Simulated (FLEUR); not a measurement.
Records of electronic-structure calculations.

```
NaNiO2: parallel and opposed starts
1.0
     5.33000   -2.86000    0.00000
     5.33000    0.00000    0.00000
    -1.95766    0.00000    5.23600
Na Ni O
2 2 4
Direct
  0.00000 0.50000 0.50000
  0.50000 0.50000 0.50000
  0.00000 0.00000 0.00000
  0.50000 0.00000 0.00000
  0.00000 0.27800 0.79500
  0.50000 0.27800 0.79500
  0.00000 0.72200 0.20500
  0.50000 0.72200 0.20500
# method: PBEsol with U = 6 eV on Ni d; all-electron FLAPW, Dirac cores, scalar-relativistic bands
# program: FLEUR MaX-R8.1
# settings of one run: kmax 4.4 1/bohr, gmax 13.2 1/bohr, muffin tin radii Na: 2.63, Ni: 2.3, O: 1.3 bohr, lmax Na: [10, 8], Ni: [8, 6], O: [6, 4], hist occupations, smearing width 0.05 eV, mixer Anderson, mixing 0.05, max iterations 130, stop 0.0001 me/bohr³, collinear spin, 4×8×4 k-mesh, double counting FLL, mesh matched on, starting moments 0 0 2 -2 0 0 0 0 μB
# cost: 3 runs, 19 min in all on 4 MPI ranks of Arm Neoverse V2, shared host (the runs of this entry)
# notes: Only 3 starts were tried; other patterns of signs, canted and longer-period orders were not.
# lowest state found: antiferromagnetic (initial antiferro q=(1/2,1/2,0) +-)
# largest site spin moment: 1.15 μB
# next finished state: ferromagnetic, 3.63 meV a seeded atom higher
```

[Logs and program files are shortened in this print: banners, set-up blocks, solver, clock and traceback lines can be left out without a mark of their own.]

[Logs are printed without paths, hosts, clocks, repeated set-up lines and the standing remarks that a program may print on its own settings, such as how far it seeks lower states.]

[Hosts, paths, dates, database ids (printed as entryN), source tags and the programs' standing remarks are cut or masked in the printed files.]

[Where a cell is said to come from a database of computed structures, the database is the Materials Project.]
